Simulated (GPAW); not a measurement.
CuI (P4/nmm), treated twice.

```xyz
4
Lattice="4.0902 0.0000 0.0000 0.0000 4.0902 0.0000 0.0000 0.0000 6.5515" Properties=species:S:1:pos:R:3 pbc="T T T"
Cu    2.0451    2.0451    0.0000
Cu    0.0000    0.0000    0.0000
I     2.0451    0.0000    1.6835
I     0.0000    2.0451    4.8680
```

The cell and positions are those that the Materials Project relaxed with its own functionals (PBE, PBE+U or r2SCAN), kept fixed. This is not the form that CuI usually takes at ambient conditions. Spin-orbit coupling is left out unless a run names it.

The first (GPAW, G0W0 on LDA, PAW, 4×4×2 mesh, 115 bands, screening to 60 eV, Godby-Needs plasmon pole) moved the gap on the mesh from 1.41 eV to 2.87 eV.

What gap does the second give (GPAW, G0W0 on LDA, extrapolated in the cutoff, PAW, 4×4×2 mesh, screening to 100 eV, Godby-Needs plasmon pole)?

2.43 eV, that is −0.43 eV from the first. 

These stock PAW sets were not made for GW; the filled d or f shell of I lies in the frozen core, which bears on start and correction.

In the G0W0, extrapolated in the cutoff run levels were corrected at 1 k point alone, so a gap called «on the mesh» is the least over those, and an edge elsewhere would be missed.

Wall times in the study that this comes from, which may hold more runs than are used here (GPAW, LDA, CuI, 4 atoms, cutoff 600 eV), all on 4 MPI ranks of Arm Neoverse V2, shared host:

| run | k-mesh | bands | screening cutoff | frequencies | wall time |
| --- | --- | --- | --- | --- | --- |
| SCF | 6×6×4 | – | – | – | 12 s |
| states at fixed density | 4×4×2 | 258 | – | – | 2.2 min |
| G0W0 | 4×4×2 | 115 | 60 eV | plasmon pole | 39 s |
| G0W0 | 4×4×2 | – | 100 eV | plasmon pole | 2.4 min |

Each time is that of one step. Some steps read the files of earlier runs, which need not all be listed here.

[Paths, hosts, dates, memory and timing lines, banners, echoed tables and standing remarks are left out of the program output.]

[Logs are printed without paths, hosts, clocks, repeated set-up lines and the standing remarks that a program may print on its own settings, such as how far it seeks lower states.]

[Runs of the session that timed out or met a known fault of the program may be left out.]

[Hosts, paths, dates, database ids (printed as entryN), source tags and the programs' standing remarks are cut or masked in the printed files.]
